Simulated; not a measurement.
# The (100) face of CsCl-type YZn (8-atom slab): surface electronic structure, part 3 of 3

Wanted: the bands by layer, the work function or ionisation potential, and valence spectra of the (100) face of CsCl-type YZn (8-atom slab).

DFT, LDA, plane-wave PAW, default files, scalar-relativistic.

So far, work function, upper face (eV): step 3 (relaxing the atoms) 3.22.

## Step 4: Bands by layer (continued)

A(k,E), top over k along the path and E. Zero: Fermi level.

Ten even steps from '_' (0.07 eV⁻¹) to '@' (5.78 eV⁻¹), each cell a mean:
```
..........::--::............................::::::--::......
__________....::......________................::::::..______
____..............................::::::::::::::........____
__________....::::----------------::::::::::::..____________
__________..::::::::::::::::::....______......::..__________
________..::::..________________________________....________
......::::....____________________..______________..........
..::::..__________________________....____________....::::..
....________________________________..____________..____....
____________________________________________________________
____________________________________________________________
____________________________________________________________
____________________________________________________________
________________________________________............________
______________________________________..____________________
____________________________________________________________
____________________________________________________________
____________________________________________________________
________________..................__________________________
------------::::::--------------::::::::::::::--------------
%%@@@@@@@@@@@@@@@@@@@@@@@@@@@@@@@@@@@@@@@@@@@@@@@@@@@@@@@@%%
::::::::::::::::::::::::::::::::::::::::::::::::::::::::::::
```
Columns: k along the path (Å⁻¹) from 0 to 3.01; rows upwards: E (eV) from -7.7 to 1.50.

A(k,E), middle over k along the path and E. Zero: Fermi level.

Values in eV⁻¹, 12 rows by 16 columns, each cell a mean:
```
0.28 0.36 0.39 0.57 0.59 0.56 0.60 0.62 0.60 0.60 0.84 0.88 0.68 0.37 0.36 0.27
0.48 0.30 0.22 0.36 0.72 0.85 0.80 0.80 0.71 0.68 0.72 0.81 0.66 0.40 0.33 0.47
0.62 0.49 0.63 0.99 0.82 0.62 0.62 0.63 0.66 0.35 0.31 0.34 0.50 0.45 0.44 0.62
0.70 0.92 0.99 0.54 0.24 0.20 0.18 0.19 0.29 0.59 0.34 0.21 0.34 0.62 0.80 0.70
0.75 0.50 0.22 0.15 0.19 0.12 0.13 0.13 0.17 0.31 0.28 0.25 0.23 0.46 0.62 0.75
0.32 0.26 0.11 0.07 0.10 0.20 0.21 0.21 0.14 0.08 0.30 0.21 0.35 0.29 0.27 0.32
0.29 0.37 0.29 0.15 0.09 0.08 0.09 0.08 0.08 0.11 0.21 0.46 0.38 0.42 0.39 0.29
0.43 0.46 0.44 0.35 0.22 0.19 0.18 0.19 0.21 0.33 0.59 0.79 0.71 0.54 0.46 0.43
0.14 0.16 0.35 0.38 0.35 0.28 0.21 0.25 0.34 0.36 0.38 0.18 0.16 0.15 0.14 0.14
0.24 0.24 0.25 0.45 0.46 0.38 0.43 0.40 0.39 0.51 0.26 0.24 0.24 0.24 0.24 0.24
2.04 1.99 1.91 1.84 1.98 2.09 2.01 2.06 2.05 1.82 1.79 1.80 1.82 1.90 1.99 2.04
3.23 3.28 3.38 3.48 3.55 3.62 3.72 3.66 3.57 3.52 3.49 3.48 3.46 3.38 3.29 3.23
```
Columns: k along the path (Å⁻¹) from 0 to 3.01; rows upwards: E (eV) from -7.7 to 1.50.

A(k,E), bottom over k along the path and E. Zero: Fermi level.

Values in eV⁻¹, 12 rows by 16 columns, each cell a mean:
```
0.57 0.72 0.54 0.95 0.76 0.46 0.30 0.38 0.52 0.46 0.72 1.02 0.98 0.47 0.65 0.57
1.52 1.02 0.95 1.07 0.96 0.79 0.70 0.73 0.83 1.01 0.95 0.80 0.67 0.58 0.60 1.43
0.95 0.82 0.79 0.82 0.69 0.72 0.78 0.76 0.78 0.64 0.50 0.50 0.74 1.02 1.26 1.02
0.54 0.60 0.53 0.31 0.36 0.36 0.33 0.34 0.39 0.57 0.44 0.28 0.39 0.53 0.51 0.54
0.40 0.27 0.13 0.12 0.17 0.19 0.24 0.22 0.19 0.18 0.33 0.35 0.31 0.30 0.31 0.40
0.40 0.57 0.34 0.10 0.10 0.22 0.25 0.24 0.14 0.09 0.25 0.43 0.44 0.61 0.60 0.40
0.47 0.48 0.65 0.50 0.18 0.11 0.12 0.12 0.13 0.30 0.79 1.02 0.92 0.62 0.48 0.47
0.21 0.26 0.39 0.52 0.50 0.42 0.37 0.40 0.48 0.63 0.47 0.33 0.30 0.26 0.23 0.21
0.12 0.13 0.19 0.38 0.50 0.43 0.32 0.37 0.50 0.44 0.22 0.14 0.13 0.13 0.12 0.12
0.27 0.27 0.27 0.34 0.52 0.58 0.62 0.60 0.55 0.39 0.28 0.27 0.26 0.27 0.27 0.27
2.51 2.50 2.47 2.44 2.47 2.59 2.67 2.64 2.50 2.42 2.42 2.42 2.44 2.47 2.50 2.51
2.98 3.00 3.03 3.07 3.11 3.14 3.17 3.15 3.12 3.10 3.08 3.08 3.06 3.03 3.00 2.98
```
Columns: k along the path (Å⁻¹) from 0 to 3.01; rows upwards: E (eV) from -7.7 to 1.50.

Peaks of A(k,E) at the labelled points: for each region the eleven nearest the zero at most, each over 6 % of that point's highest, and the highest may be left out; weight and spread sum the levels within three half widths or 0.3 eV, so near peaks share levels. Peaks of the spectral function, the first 40 of 83 rows:

```tsv
point	weight on	E (eV)	A (1/eV)	weight near the peak	rms spread of levels (eV)
M	total	-7.08	25.64	20	0.115
M	total	-4.18	2.134	2	0.234
M	total	-3.72	2.214	2	0.234
M	total	-3.06	2.127	1	0
M	total	-1.98	5.197	5	0.258
M	total	-1.48	4.266	5	0.258
M	total	-0.76	3.973	2	0
M	total	0.22	5.538	4	0.15
M	total	1.44	2.674	4	0.371
M	top	-7.12	6.051	4.711	0.115
M	top	-3.72	0.601	0.417	0.21
M	top	-3.06	0.515	0.235	0
M	top	-2	1.493	1.514	0.265
M	top	-1.48	1.27	1.514	0.265
M	top	-0.78	0.717	0.341	0
M	top	0.2	0.635	0.369	0.122
M	top	1.18	0.855	0.549	0.146
M	middle	-7.1	6.219	4.883	0.12
M	middle	-4.18	0.704	0.447	0.153
M	middle	-3.04	0.468	0.23	0
M	middle	-1.96	1.257	0.871	0.174
M	middle	-0.76	1.355	0.781	0
M	middle	0.2	0.826	0.584	0.148
M	middle	1.44	0.399	0.302	0.235
M	bottom	-7.02	6.991	5.071	0.09
M	bottom	-3.72	0.518	0.313	0.192
M	bottom	-3.06	0.813	0.452	0
M	bottom	-2	0.429	0.508	0.267
M	bottom	-1.48	0.669	0.508	0.267
M	bottom	-0.76	0.804	0.357	0
M	bottom	0.22	2.797	2.079	0.15
M	bottom	1.42	0.721	0.53	0.156
Γ	total	-7.06	29.66	21	0.082
Γ	total	-5.56	2.339	1	0
Γ	total	-4.42	1.91	1	0
Γ	total	-2.88	1.812	1	0
Γ	total	-1.54	1.922	1	0
Γ	total	-0.04	6.985	7	0.26
Γ	total	1.26	3.944	4	0.275
Γ	top	-7.1	6.997	4.859	0.073
```

The DOS has structure finer than the step of the table below, so its rows give means over 1 eV, whole bins alone (the curve runs from -25.2 to 1.23 eV). Peaks (eV: height): total -22.6: 32.9, -7.1: 117; Zn 3d -7.1: 115; Y 4d -7.1: 1.04, -4.2: 1.83, -1.3: 4.68, 0.0: 7.55; Zn 4s -4.2: 2.82; Y 5s -6.3: 0.569, -5.8: 0.704, -5.0: 0.696, -1.3: 1.50.

* holds the states left over by the projection beside any projected weight of its own, shared among the starred shells. The DOS by E, zero at the Fermi level; means over each step; 7 of 8 lines; values in states/eV/cell:

```tsv
E (eV)	total	Zn 3d	Y 4d	Zn 4s	Y 5s	Y 5p*	Zn 4p*
-24	0.0172	0	8.7e-5	1.0e-4	4.9e-5	0	0
-23	15.5	0.0104	0.0899	0.0733	0.0466	0	0
-22	8.46	0.00651	0.0425	0.0151	0.0208	0	0
-21	0	0	0	0	0	0	0
-20	0	0	0	0	0	0	0
-19	0	0	0	0	0	0	0
-18	0	0	0	0	0	0	0
-17	0	0	0	0	0	0	0
-16	0	0	0	0	0	0	0
-15	0	0	0	0	0	0	0
-14	0	0	0	0	0	0	0
-13	0	0	0	0	0	0	0
-12	0	0	0	0	0	0	0
-11	0	0	0	0	0	0	0
-10	0	0	0	0	0	0	0
-9	0	0	0	0	0	0	0
-8	0.0364	0.0355	5.6e-4	4.8e-5	2.1e-4	3.3e-5	8.7e-6
-7	40.2	39.4	0.347	0.150	0.212	0.0354	0.00903
-6	1.01	0.0280	0.0386	0.432	0.482	0.0240	0.00195
-5	2.05	0.0424	0.318	1.02	0.610	0.0603	0.00723
-4	3.65	0.0842	1.33	1.86	0.283	0.0786	0.0207
-3	1.46	0.0149	0.669	0.488	0.242	0.0281	0.0192
-2	2.59	0.0242	1.44	0.144	0.776	0.110	0.0894
-1	5.49	0.0581	3.59	0.230	0.919	0.359	0.329
0	7.75	0.0757	5.79	0.223	0.320	0.689	0.654
```

Simulated valence spectra by photon energy, shown to 13 eV, since a deeper line would dwarf them at some energies; the 100 % can be that line's tail at the edge; this run's widths, added to any smearing of the DOS itself: Gaussian 0.1 eV, Lorentzian 0.1 eV plus 0.05 an eV of depth. The intensity by binding energy, zero at the Fermi level; values in % of the maximum within 13 eV:

```tsv
binding energy (eV)	21.2 eV	60 eV	1486.7 eV	9251.7 eV
-1.0	1.28	0.150	0.249	1.55
-0.5	3.07	0.218	0.383	2.25
0.0	64.9	2.06	4.23	17.1
0.5	71.7	2.33	5.08	30.3
1.0	59.9	2.10	4.44	34.3
1.5	65.2	2.53	5.08	46.4
2.0	26.9	1.31	2.53	28.4
2.5	15.8	0.953	2.03	27.6
3.0	9.21	0.706	1.69	25.1
3.5	12.6	0.952	2.55	43.1
4.0	22.5	1.78	4.57	80.2
4.5	16.4	2.08	4.50	79.1
5.0	7.36	2.17	3.71	56.3
5.5	4.31	3.01	4.17	42.8
6.0	3.95	5.72	6.77	33.7
6.5	9.01	18.5	20.9	38.2
7.0	40.1	90.8	94.6	96.4
7.5	15.5	36.6	33.9	34.3
8.0	3.62	8.12	7.90	9.98
8.5	1.58	3.36	3.42	5.58
9.0	0.909	1.84	1.96	4.11
9.5	0.600	1.17	1.31	3.49
10.0	0.431	0.816	0.972	3.22
10.5	0.328	0.608	0.779	3.13
11.0	0.260	0.476	0.662	3.14
11.5	-	0.388	0.590	3.24
12.0	-	0.327	0.548	3.40
12.5	-	0.284	0.526	3.62
```

Maxima picked by a test of local sharpness, so broad peaks and shoulders can be missing; peaks within 0.45 eV of a curve's cut are left out. Valence peaks, by row:

```tsv
photon energy (eV)	binding energy (eV)	height (% of the maximum within 13 eV)	main shell	its share (%)
21.2	7.1	43.29	Zn 3d	83.24
21.2	4.15	23.98	Y 4d	96.86
21.2	1.3	77.5	Y 4d	98.68
21.2	0.45	73.18	Y 4d	98.65
21.2	0.1	100	Y 4d	98.78
60	22.95	13.95	Y 4p	99.35
60	7.1	100	Zn 3d	99.73
1487	22.65	65.81	Y 4p	99.73
1487	7.05	100	Zn 3d	99.08
1487	4.2	5.193	Zn 4s	47.94
1487	1.3	5.991	Y 4d	68.71
1487	0.1	6.438	Y 4d	82.22
9252	22.6	727.4	Y 4p	99.65
9252	7.05	100	Zn 3d	84.83
9252	4.2	93.07	Zn 4s	85.29
9252	2.45	27.92	Y 5s	51.87
9252	1.3	53.03	Y 5s	61.09
9252	0.55	30.58	Y 5s	44.87
9252	0.15	26.09	Zn 4s	33.78
```

The planar mean, electrostatic potential oscillates, so the rows of the table below give means over windows of 1 Å about each position, cut where the curve ends. Its maxima inside the range that stand out by 2 % of the span (Å: eV): 1.0: 4.37, 7.2: -3.12, 9.3: -2.79, 10.7: -4.06, 12.7: -4.11, 14.1: -3.60, 16.0: -3.15, 17.4: -5.44. Its minima: 6.5: -5.35, 8.2: -11.4, 10.0: -5.76, 11.7: -11.3, 13.3: -5.88, 15.0: -11.3, 16.8: -6.13, 18.2: -11.5.

From the Fermi level. Table of planar mean, electrostatic potential by z; means over each step:

```tsv
z (Å)	planar mean, electrostatic potential (eV)
0	4.06
1	4.33
2	4.37
3	4.37
4	4.32
5	3.70
6	-1.74
7	-4.20
8	-9.28
9	-5.62
10	-5.07
11	-6.34
12	-9.10
13	-5.04
14	-4.70
15	-10.0
16	-4.66
17	-5.75
18	-9.42
19	-5.36
20	1.67
21	2.97
22	3.19
23	3.22
24	3.32
25	3.70
```

Shapes are the site's partial DOS without matrix elements, which overweights lines from ligand s bands. Intensity against emission energy less the core level's binding energy, zero at the Fermi level; read off at these points; values in % of the unpolarised maximum:

```tsv
emission energy less the core level's binding energy (eV)	Y L-beta2	Zn L-alpha
-25.00	0.584	0.0885
-24.50	0.742	0.0952
-24.00	0.977	0.104
-23.50	1.29	0.115
-23.00	1.58	0.129
-22.50	1.66	0.139
-22.00	1.45	0.141
-21.50	1.15	0.142
-21.00	0.909	0.147
-20.50	0.755	0.156
-20.00	0.663	0.166
-19.50	0.612	0.179
-19.00	0.587	0.194
-18.50	0.579	0.210
-18.00	0.583	0.230
-17.50	0.596	0.252
-17.00	0.618	0.278
-16.50	0.647	0.308
-16.00	0.683	0.343
-15.50	0.726	0.384
-15.00	0.778	0.434
-14.50	0.838	0.494
-14.00	0.908	0.567
-13.50	0.991	0.658
-13.00	1.09	0.773
-12.50	1.20	0.921
-12.00	1.34	1.11
-11.50	1.51	1.38
-11.00	1.72	1.74
-10.50	1.99	2.28
-10.00	2.34	3.11
-9.50	2.82	4.47
-9.00	3.51	6.95
-8.50	4.58	12.1
-8.00	6.32	25.4
-7.50	8.85	63.3
-7.08	10.6	99.6
-7.00	10.8	98.4
-6.50	11.3	51.1
-6.00	12.7	20.9
-5.50	16.5	10.6
-5.00	23.2	6.36
-4.50	32.1	4.31
-4.00	38.9	3.13
-3.50	41.1	2.29
-3.00	43.4	1.75
-2.50	51.3	1.40
-2.00	67.2	1.18
-1.50	87.5	1.06
-1.00	98.9	0.944
-0.78	100.0	0.897
-0.50	97.4	0.847
0.00	76.6	0.704
0.50	45.6	0.530
1.00	26.2	0.444
```

Sums over each group's atoms; left-over states aren't shared out by site. Site centres, by row:

```tsv
group	element	shell	occupied states	centre of occupied part (eV)	centre up to the window's top (eV)
layer 1	Y	5s	0.9506	-3.014	-2.155
layer 1	Y	4p	5.933	-23.03	-23.03
layer 1	Y	4d	2.339	-1.812	-0.5588
layer 2	Zn	4s	1.075	-4.845	-4.6
layer 2	Zn	3d	9.932	-7.079	-7.063
layer 3	Y	5s	0.91	-3.852	-3.637
layer 3	Y	4p	5.912	-22.48	-22.48
layer 3	Y	4d	2.656	-2.237	-1.144
middle	Zn	4s	1.061	-4.819	-4.537
middle	Zn	3d	9.935	-7.056	-7.043
middle	Y	5s	0.9096	-3.871	-3.626
middle	Y	4p	5.911	-22.42	-22.42
middle	Y	4d	2.729	-2.202	-1.195
other layers	Zn	4s	2.391	-4.17	-3.847
other layers	Zn	3d	19.91	-7.006	-6.996
other layers	Y	5s	0.9754	-3.54	-3.356
other layers	Y	4p	5.931	-22.66	-22.66
other layers	Y	4d	2.68	-1.974	-1.009
```

Window up to 1.2 eV. Shell moments, by row:

```tsv
element	shell	occupied states an atom	centre of occupied part (eV)	rms width of occupied part (eV)	centre up to the window's top (eV)	rms width up to the window's top (eV)
Y	5s	0.9364	-3.563	3.304	-3.125	3.388
Y	4p	5.922	-22.65	0.3041	-22.65	0.3041
Y	5p*	0.2565	-1.668	1.864	-0.8183	1.826
Y	4d	2.601	-2.065	2.893	-0.964	2.594
Zn	4s	1.132	-4.482	2.923	-4.184	3.084
Zn	3d	9.944	-7.037	0.5184	-7.025	0.5987
Zn	4p*	0.1977	-1.001	1.155	-0.3324	1.18
```

Shapes are the site's partial DOS without matrix elements, which overweights lines from ligand s bands. Emission peaks, by row:

```tsv
line	energy (eV)	height (%)
Y L-beta2	-0.8	100
Zn L-alpha	-7.05	100
```

Recipe: projected DOS times atomic cross section and asymmetry factor (linear light, 0° from the polarisation), occupied states only, Fermi edge at 77 K, a Lorentzian width of 0.1 eV growing by 0.05 eV per eV of binding energy, and a resolution of 0.1 eV. Each atom is damped by exp[−depth/(λ cos θ)], θ = 60° from the normal, λ from the universal curve. Curves are cut 10 eV under the photon energy, above any shell that the free atom's threshold puts out of reach, or at the lower edge of the window: 11.2 eV at 21.2 eV, 25.2 eV at 60 eV, 25.2 eV at 1486.7 eV and 25.2 eV at 9251.7 eV. A star in tables and legends marks shells that hold the states left over by the projection (1.9 % of the filled ones), a stand-in for orbitals that the files don't project on. Matrix elements of the solid and inelastic losses aren't modelled, nor non-dipole terms, which matter above 3 keV.

How the area divides among the shells (%):

```tsv
shell	21.2 eV	60 eV	1486.7 eV	9251.7 eV
Y 5s	0.5	0.9	1.0	4.8
Y 4p	0.0	24.4	58.2	81.6
Y 4d	84.4	3.7	4.1	0.8
Zn 4s	0.2	0.8	2.1	8.8
Zn 3d	14.3	70.1	34.5	3.8
```

Regions along c: top from 16.3 to 23.0 Å, middle from 11.4 to 14.1 Å, bottom from 2.5 to 9.2 Å.

States with weight above 0.08 nearest the zero at M of the zone, within the window kept, -7.2 to 1.5 eV (levels that the program groups as degenerate share a row):

```tsv
E (eV)	weight, total	weight, top	weight, middle	weight, bottom
-3.05	1.00	0.23	0.23	0.45
-2.07	1.00	0.37	0.12	0.11
-1.96	2.00	0.51	0.63	0.08
-1.47	2.00	0.63	0.12	0.32
-0.77	2.00	0.34	0.78	0.36
-0.12	1.00	0.06	0.16	0.48
0.20	1.00	0.29	0.32	0.04
0.23	2.00	0.01	0.10	1.56
1.15	1.00	0.36	0.07	0.20
1.45	1.00	0.19	0.20	0.33
```

States with weight above 0.08 nearest the zero at Γ of the zone, within the window kept, -7.2 to 1.5 eV (levels that the program groups as degenerate share a row):

```tsv
E (eV)	weight, total	weight, top	weight, middle	weight, bottom
-2.88	1.00	0.26	0.19	0.23
-1.53	1.00	0.27	0.15	0.35
-0.47	1.00	0.24	0.16	0.33
-0.16	1.00	0.71	0.05	0.01
-0.12	1.00	0.37	0.22	0.02
-0.01	1.00	0.09	0.18	0.58
0.03	1.00	0.75	0.10	0.03
0.18	1.00	0.16	0.21	0.27
0.43	1.00	0.07	0.34	0.07
1.26	2.00	0.57	0.51	0.08
```

States with weight above 0.08 nearest the zero at X of the zone, within the window kept, -7.2 to 1.5 eV (levels that the program groups as degenerate share a row):

```tsv
E (eV)	weight, total	weight, top	weight, middle	weight, bottom
-1.62	1.00	0.25	0.29	0.36
-0.47	1.00	0.18	0.11	0.34
0.03	1.00	0.75	0.07	0.03
0.17	1.00	0.28	0.25	0.15
0.32	1.00	0.36	0.22	0.05
0.60	1.00	0.24	0.14	0.34
0.78	1.00	0.16	0.21	0.26
0.84	1.00	0.29	0.11	0.18
1.11	1.00	0.17	0.28	0.38
1.26	1.00	0.23	0.27	0.07
```

The largest force component on a free atom is 0.030 eV/Å, so the atoms are at rest for these settings too. At the Fermi level the DOS is 10.09 states/eV a cell, and on the broadened curves Y 4d holds 75 % of the total there.

## Step 5: Outcome

```yaml
work_function: 3.22 eV (other face 4.37 eV)
states_held_at_the_top: -0.16 eV at Γ (71 % in the top region)
zn_3d_centre_of_the_filled_part_above_minus_10_ev_from_the_plotted_curve_middle: -7.05 eV
y_4d_centre_of_the_filled_part_above_minus_10_ev_from_the_plotted_curve_layer_1: -1.58 eV
y_4d_centre_of_the_filled_part_above_minus_10_ev_from_the_plotted_curve_layer_3: -1.97 eV
y_4d_centre_of_the_filled_part_above_minus_10_ev_from_the_plotted_curve_middle: -1.96 eV
```

The Fermi level of the (100) face of CsCl-type YZn (8-atom slab) lies 3.22 eV (other face 4.37 eV) below the vacuum. 1 level of weight over 0.3 between −3.0 and 1.5 eV at the labelled points keeps to the outer layers (over 60 % in the top region, under 6 % in the middle), as surface states do (in so thin a slab a quantum-well level with a node in the middle can look the same); it lies at -0.16 eV (Γ). At 21.2 eV the valence spectrum has its highest listed peaks within 10.8 eV at 0.1 eV (Y 4d), 0.5 eV (Y 4d), 1.3 eV (Y 4d) and 7.1 eV (Zn 3d). At 1486.7 eV the valence spectrum has its highest listed peak within 13 eV at 7.0 eV (Zn 3d). The shell named is the one with most of the intensity, cross sections included, not always the one with most states there. Semilocal functionals put filled localised shells such as Zn 3d too near the top of the filled states. Small or evenly spaced maxima in the DOS and spectra can be ripples of the k-mesh or the slab's few quantum-well levels. The slab's own atoms span 11.8 Å, so bulk bands appear as a few quantum-well levels, and states of the two faces can mix. The program warns of density or levels in the vacuum in some of these runs, so vacuum levels and energy differences can be a little off.

Run times and hardware (LDA, YZn, cutoff 420 eV), all on 4 threads of Arm Neoverse V1, shared host:

| run | atoms | k-mesh | dense mesh | wall time |
| --- | --- | --- | --- | --- |
| SCF, fields at the nuclei and DOS | 2 | 12×12×12 | 16×16×16 | 3.5 s |
| relaxation of atoms | 8 | 8×8×1 | – | 35 s |
| SCF, states at listed k-points, fields at the nuclei and DOS | 8 | 10×10×1 | – | 41 s |

[Logs are printed without paths, hosts, clocks, repeated set-up lines and the standing remarks that a program may print on its own settings, such as how far it seeks lower states.]

[Hosts, paths, dates, database ids (printed as entryN), source tags and the programs' standing remarks are cut or masked in the printed files.]

[Maps of the electrostatic potential energy from the program leave out the sawtooth potential of an applied field or a dipole correction, so their vacuum need not be flat; work functions include it.]
